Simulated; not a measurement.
**B2O3 (Cmc2_1): V_O (site 1), q = +2**

Aim: the structure, spin and electronic states of V_O (site 1) in B2O3 (Cmc2_1) with charge +2. The model is a cell of 40 host atoms with 1 O taken out.

Method: plane-wave PAW DFT, PBEsol and HSE06; relaxation and single points of a defect supercell at fixed charge in a uniform background.

### 1. Set-up

The cell holds 39 atoms: 16 B and 23 O. Cell: a = 6.203 Å, b = 8.851 Å, c = 9.090 Å, α = 40.4°, β = 67.7°, γ = 71.9°. It derives from B2O3 (space group Cmc2_1). Nearest the centre at fractional (0.622, 0.378, 0.622): B8 at 1.38 Å, B10 at 1.38 Å, O30 at 2.37 Å, O35 at 2.37 Å, O34 at 2.41 Å, O28 at 2.41 Å, O25 at 2.44 Å, O37 at 2.44 Å. The cell carries charge +2.

Screening for the image-charge correction: ε∞ = (3.12, 2.97, 3.02), ε0 = (6.32, 6.24, 6.26), from a response run on this crystal (DFPT, PBEsol) at that run's own cell.

The cell's shortest repeat is 6.2 Å.

### 2. The atoms on their starting sites, PBEsol

The cell holds 2 electrons fewer than the neutral one, with a uniform background that keeps it neutral on the whole.

Contents of qp2.ideal/input.yaml:

```yaml
crystal:
  lattice:
    - [0.0, -4.62425029, -4.13440522]
    - [7.82613652, 0.0, -4.13440522]
    - [7.82613652, -4.62425029, 0.0]
  atoms:
    - { symbol: B, position: [0.05418, 0.378129, 0.287008] }
    - { symbol: B, position: [0.05418, 0.378129, 0.787008] }
    - { symbol: B, position: [0.55418, 0.878129, 0.287008] }
    - { symbol: B, position: [0.55418, 0.878129, 0.787008] }
    - { symbol: B, position: [0.128129, 0.80418, 0.030683] }
    - { symbol: B, position: [0.128129, 0.80418, 0.530683] }
    - { symbol: B, position: [0.628129, 0.30418, 0.030683] }
    - { symbol: B, position: [0.628129, 0.30418, 0.530683] }
    - { symbol: B, position: [0.462992, 0.469317, 0.19582] }
    - { symbol: B, position: [0.462992, 0.469317, 0.69582] }
    - { symbol: B, position: [0.962992, 0.969317, 0.19582] }
    - { symbol: B, position: [0.962992, 0.969317, 0.69582] }
    - { symbol: B, position: [0.219317, 0.212992, 0.121871] }
    - { symbol: B, position: [0.219317, 0.212992, 0.621871] }
    - { symbol: B, position: [0.719317, 0.712992, 0.121871] }
    - { symbol: B, position: [0.719317, 0.712992, 0.621871] }
    - { symbol: O, position: [0.127588, 0.372402, 0.127598] }
    - { symbol: O, position: [0.127588, 0.372402, 0.627598] }
    - { symbol: O, position: [0.627588, 0.872402, 0.127598] }
    - { symbol: O, position: [0.627588, 0.872402, 0.627598] }
    - { symbol: O, position: [0.122402, 0.877588, 0.122412] }
    - { symbol: O, position: [0.122402, 0.877588, 0.622412] }
    - { symbol: O, position: [0.622402, 0.377588, 0.122412] }
    - { symbol: O, position: [0.622402, 0.377588, 0.622412] }
    - { symbol: O, position: [0.460547, 0.120849, 0.169746] }
    - { symbol: O, position: [0.460547, 0.120849, 0.669746] }
    - { symbol: O, position: [0.960547, 0.620849, 0.169746] }
    - { symbol: O, position: [0.960547, 0.620849, 0.669746] }
    - { symbol: O, position: [0.370849, 0.710547, 0.498859] }
    - { symbol: O, position: [0.370849, 0.710547, 0.998859] }
    - { symbol: O, position: [0.870849, 0.210547, 0.498859] }
    - { symbol: O, position: [0.870849, 0.210547, 0.998859] }
    - { symbol: O, position: [0.080254, 0.001141, 0.289453] }
    - { symbol: O, position: [0.080254, 0.001141, 0.789453] }
    - { symbol: O, position: [0.580254, 0.501141, 0.289453] }
    - { symbol: O, position: [0.580254, 0.501141, 0.789453] }
    - { symbol: O, position: [0.251141, 0.330254, 0.379151] }
    - { symbol: O, position: [0.251141, 0.330254, 0.879151] }
    - { symbol: O, position: [0.751141, 0.830254, 0.379151] }
    - { symbol: O, position: [0.751141, 0.830254, 0.879151] }
  supercell: [1, 1, 1]
  defects: [{ vacancy: 23 }]
total_charge: 2
basis:
  ecutwfc: 420
  xc_grid: 2
hamiltonian:
  xc: pbesol
kpoints:
  mp_grid: { grid: [1, 1, 1] }
scf:
  occupations: { method: fermi_dirac, width: 0.01 }
  max_iter: 80
output:
  forces: true
  charged_corrections:
    epsilon: [3.12, 2.97, 3.02]
    static_epsilon: [6.32, 6.24, 6.26]
    defect_position: [0.622402, 0.377588, 0.622412]
  eigenvalues: true
checkpoint:
  write: "../qp2.ideal.run"
  compress: false
  write_wavefunctions: false
  write_every: 100000
```

Run with:

```bash
> dft run input.yaml --threads 4 --pin off --max-ram 9420MiB --backend cpu --events-out ev --progress --plain --runs-dir out
```

Numbers of over 12 decimals in the logs are rounded to 6 here.

The log of the run:

```text
[... repeated set-up lines and file paths are left out, and long positions are rounded to six places ...]
Warning: the atoms were moved onto the symmetric positions of the space group found under crystal.symmetry.tolerance 1.0e-5 (fractional; [...]
Engine: dft, aarch64-unknown-linux-gnu
Pseudopotentials: kind: paw
Pseudopotential: B, paw, valence charge 3, recommended cutoff 420 eV (normal), B.paw
Pseudopotential: O, paw, valence charge 6, recommended cutoff 420 eV (normal), O.paw
Functional definition: PBEsol
  exchange = pbesol_x
  correlation = pbesol_c
Crystal: 39 atoms, lattice volume = 299.248 Å³
Basis set: ecut = 420 eV, 5865 PW (Γ), exchange–correlation on 90×120×128 points (8 copies of the dense FFT grid, shifted against one another)
Bands: 131, of which v1, the nominal top of the filled ones, is band 92 counted from 1 (91 counted from 0)
Symmetry: 2 space group operations
Space group: Cm (ITA 8), of the structure as read, at distance tolerance 6.7e-5 Å
k-points: 1
Non-local potential: B, projectors of the file, l = 0: 2, l = 1: 2, l = 2: 1
Non-local potential: O, projectors of the file, l = 0: 2, l = 1: 2, l = 2: 1
PAW form: soft (Blöchl's): semilocal exchange-correlation on the pseudo side does not see the compensation charge
PAW frozen core: B, regenerated for the run's functional, and the local potential with it (the file was generated under x = pbe(κ = 0.804, μ = 0.219515), c = pbe(β = 0.066725))
PAW frozen core: O, regenerated for the run's functional, and the local potential with it (the file was generated under x = pbe(κ = 0.804, μ = 0.219515), c = pbe(β = 0.066725))
PAW one-centre angular grid: B, 110 points (default); XC on 64 Gauss nodes
PAW one-centre angular grid: O, 110 points (default); XC on 64 Gauss nodes
Initial density: superposition of atomic densities (neutral atoms scaled as one to the charged cell's electrons: chi_scale 0, normalization atom), corrected by the library's trained network
Initial wavefunctions: pseudopotential atomic-orbital guess
Functional: x = pbesol(κ = 0.804, μ = 0.123457), c = pbesol(β = 0.046)
SCF iter   1: F=—  HF=-15389.394750 eV  |F-HF|=—  |Δ(HF+E_count)|=         —  Δρ=2.90e-2  dr2=6.58e0  ethr=1.77e-3  ⟨swp⟩=7.0  Hψ=529  notcnv=0  defer=25
preconditioner: auto → Resta (q_TF=auto, 2.516 Å⁻¹)  ε∞=3.4  [insulator: Δε(μ)=2.161 eV  Ē_g=18.979 eV  σ=0.010 eV  W_gap=1.00  n_scr=86 (ndim 8)  ℏωp=29.1 eV  f_vac=0.047  D(μ)=0.00/eV (n_scr^D=0)  ε∞_Penn≈3.4]
SCF iter   2: F=—  HF=-15387.721077 eV  |F-HF|=—  |Δ(HF+E_count)|=    1.67e0  Δρ=1.22e-2  dr2=7.14e-1  ethr=1.77e-3  ⟨swp⟩=4.0  Hψ=228  notcnv=0  defer=35
SCF iter   3: F=—  HF=-15387.551903 eV  |F-HF|=—  |Δ(HF+E_count)|=   1.69e-1  Δρ=6.22e-3  dr2=1.39e-1  ethr=3.88e-4  ⟨swp⟩=4.0  Hψ=196  notcnv=0  defer=10
automatic band count: iteration 3 solves 106 bands in place of 131: the levels show a gap, and the empty bands left out lie too high to hold charge; the band table lists the bands solved (type scf.n_extra_bands for more)
SCF iter   4: F=—  HF=-15387.547738 eV  |F-HF|=—  |Δ(HF+E_count)|=   4.17e-3  Δρ=5.13e-3  dr2=1.32e-1  ethr=7.54e-5  ⟨swp⟩=3.0  Hψ=172  notcnv=0  defer=10
SCF iter   5: F=—  HF=-15387.529370 eV  |F-HF|=—  |Δ(HF+E_count)|=   1.84e-2  Δρ=1.28e-3  dr2=9.65e-3  ethr=7.18e-5  ⟨swp⟩=5.0  Hψ=144  notcnv=0  defer=8
SCF iter   6: F=—  HF=-15387.528346 eV  |F-HF|=—  |Δ(HF+E_count)|=   1.02e-3  Δρ=6.47e-4  dr2=1.30e-3  ethr=5.25e-6  ⟨swp⟩=3.0  Hψ=174  notcnv=0  defer=8
SCF iter   7: F=—  HF=-15387.528677 eV  |F-HF|=—  |Δ(HF+E_count)|=   3.32e-4  Δρ=5.59e-4  dr2=1.08e-3  ethr=7.07e-7  ⟨swp⟩=2.0  Hψ=172  notcnv=0  defer=8
SCF iter   8: F=—  HF=-15387.528635 eV  |F-HF|=—  |Δ(HF+E_count)|=   4.24e-5  Δρ=3.10e-4  dr2=4.33e-4  ethr=5.86e-7  ⟨swp⟩=2.0  Hψ=168  notcnv=0  defer=8
SCF iter   9: F=—  HF=-15387.528609 eV  |F-HF|=—  |Δ(HF+E_count)|=   2.57e-5  Δρ=1.30e-4  dr2=7.54e-5  ethr=2.35e-7  ⟨swp⟩=1.0  Hψ=98  notcnv=0  defer=8
SCF iter  10: F=—  HF=-15387.528704 eV  |F-HF|=—  |Δ(HF+E_count)|=   9.46e-5  Δρ=3.16e-5  dr2=3.51e-6  ethr=4.10e-8  ⟨swp⟩=2.0  Hψ=116  notcnv=0  defer=8
SCF iter  11: F=—  HF=-15387.528705 eV  |F-HF|=—  |Δ(HF+E_count)|=   1.62e-6  Δρ=1.22e-5  dr2=5.67e-7  ethr=1.91e-9  ⟨swp⟩=2.0  Hψ=165  notcnv=0  defer=8
SCF iter  12: F=-15387.528706 eV  HF=-15387.528706 eV  |F-HF|=6.13e-8  |Δ(HF+E_count)|=   3.80e-7  Δρ=4.85e-6  dr2=7.04e-8  ethr=5.43e-11  ⟨swp⟩=11.0  Hψ=525  notcnv=0
SCF 1 converged in 12 iterations: F = -15387.528706 eV  dr2 = 7.04e-8
  greatest PAW one-centre occupation: 0.860 electrons in one spin orbital (limit 2), on the O atom at site 18 (counted from 0), in its partial waves of l = 0
SCF converged after 12 iterations
Free energy (F): -15387.528706 eV
Harris-Foulkes:  -15387.528706 eV  (|F-HF|=6.13e-8)
Internal energy: -15387.528643 eV  (E = F + TS)
E sigma→0 (E₀):  -15387.528674 eV
Entropy (-TS):   -0.000063 eV (-0.002 meV/atom)
Fermi energy:    5.679680 eV
--- Per-component energies (eV) ---
  E_band       = -488.291419
  E_kinetic    = 4814.029426
  E_local      = -9777.214926  (includes V_loc(G=0)·N_el)
  E_nonlocal   = 1290.321977
  E_hartree    = 3396.090975
  E_xc         = -2156.333897
  E_vxc        = -2720.528657  (∫ρ·V_xc dr)
  E_paw        = -4730.636111  (= ΣΔE_a)
  E_vpaw       = -887.138301  (= ΣTr[D̂ρ^β])
  E_aug_tail   = 0.058869  (compensation charges beyond the density's cutoff)
  E_ewald      = -8224.891952
  E_core_change = 1.046997  (= ΣΔE_core)
  E_smearing   = -0.000063  (= −TS)
  E_closure    = 0.000000  (closes the sum)
  E_deformation_potential = 29.753077  (in the stress; not in F)
  Σ components = -15387.528706   (vs F -15387.528706, Δ=0.00e0)
--- Forces (eV/Å), atoms counted from 1 ---
  atom   1  B     -0.31819180     0.26498621    -1.23957806
  atom   2  B     -0.01444613     0.84264624     0.63477805
  atom   3  B      0.29733751     0.15179930    -1.09122549
  [... 4 atoms left out ...]
  atom   8  B     -5.86157679     1.58959486     1.09691052
  [... 1 atom left out ...]
  atom  10  B      5.86157679     1.58959486     1.09691052
  [... 4 atoms left out ...]
  atom  15  B     -0.29733751     0.15179930    -1.09122549
  [... 9 atoms left out ...]
  atom  25  O      1.56293834    -0.36259458    -2.36531851
  [... 2 atoms left out ...]
  atom  28  O     -1.92608300    -2.40348533     0.16955516
  [... 1 atom left out ...]
  atom  30  O      2.62343212     1.04882299     0.78577399
  [... 3 atoms left out ...]
  atom  34  O      1.92608300    -2.40348533     0.16955516
  atom  35  O     -2.62343212     1.04882299     0.78577399
  [... 1 atom left out ...]
  atom  37  O     -1.56293834    -0.36259458    -2.36531851
  [... 2 atoms left out ...]
  max |Σ_I F_I| component: 4.84e-5 eV/Å
--- Charged-cell corrections in eV (Makov–Payne, q = +2.000 e, ε = [3.120, 2.970, 3.020] of the electrons, [6.320, 6.240, 6.260] with the ions) ---
  F (periodic)     = -15387.528706  (uncorrected; the corrections below are reported, never added to it)
  E_corr1          = +3.971866  (monopole, q²α_M/2ε̄L, of the cell on which ε is isotropic)
  F Makov-Payne    = n/a  (the rows are of the electrons' constant alone; dft place-levels tells what screens the charge)
  no potential alignment in this run, which stands beside a crystal: run the host's input off dft write-host-input, and read the two finished runs by dft place-levels (neither reads a slab, a wire or a sheet, whose cell leaves a vacuum)
--- Band table (eV) ---
  k-point 0: bands = ["-16.5300", "-16.2256", "-14.7769", "-14.7763", [... 98 left out ...] "15.1317", "15.3069", "15.4759", "15.5156"]
```

The job ended after 1.7 s (4 threads of Arm Neoverse V1, shared host; peak memory 0.46 GiB).

In the SCF lines HF is the Harris–Foulkes energy and dr2 the Hartree energy of the density residual, in eV; the loop may stop once dr2 is under the threshold and the program's other checks hold. Hψ counts applications of the Hamiltonian.

(Part 1 of 3 ends here.)

[Logs are printed without paths, hosts, clocks, repeated set-up lines and the standing remarks that a program may print on its own settings, such as how far it seeks lower states.]

[Hosts, paths, dates, database ids (printed as entryN), source tags and the programs' standing remarks are cut or masked in the printed files.]

[A defect's name tells the site on which it was built; relaxed atoms can leave that site.]

[For some hosts the program warned that the k-mesh of the response run may be too coarse for force constants and the static dielectric constant; such warnings are not shown here.]
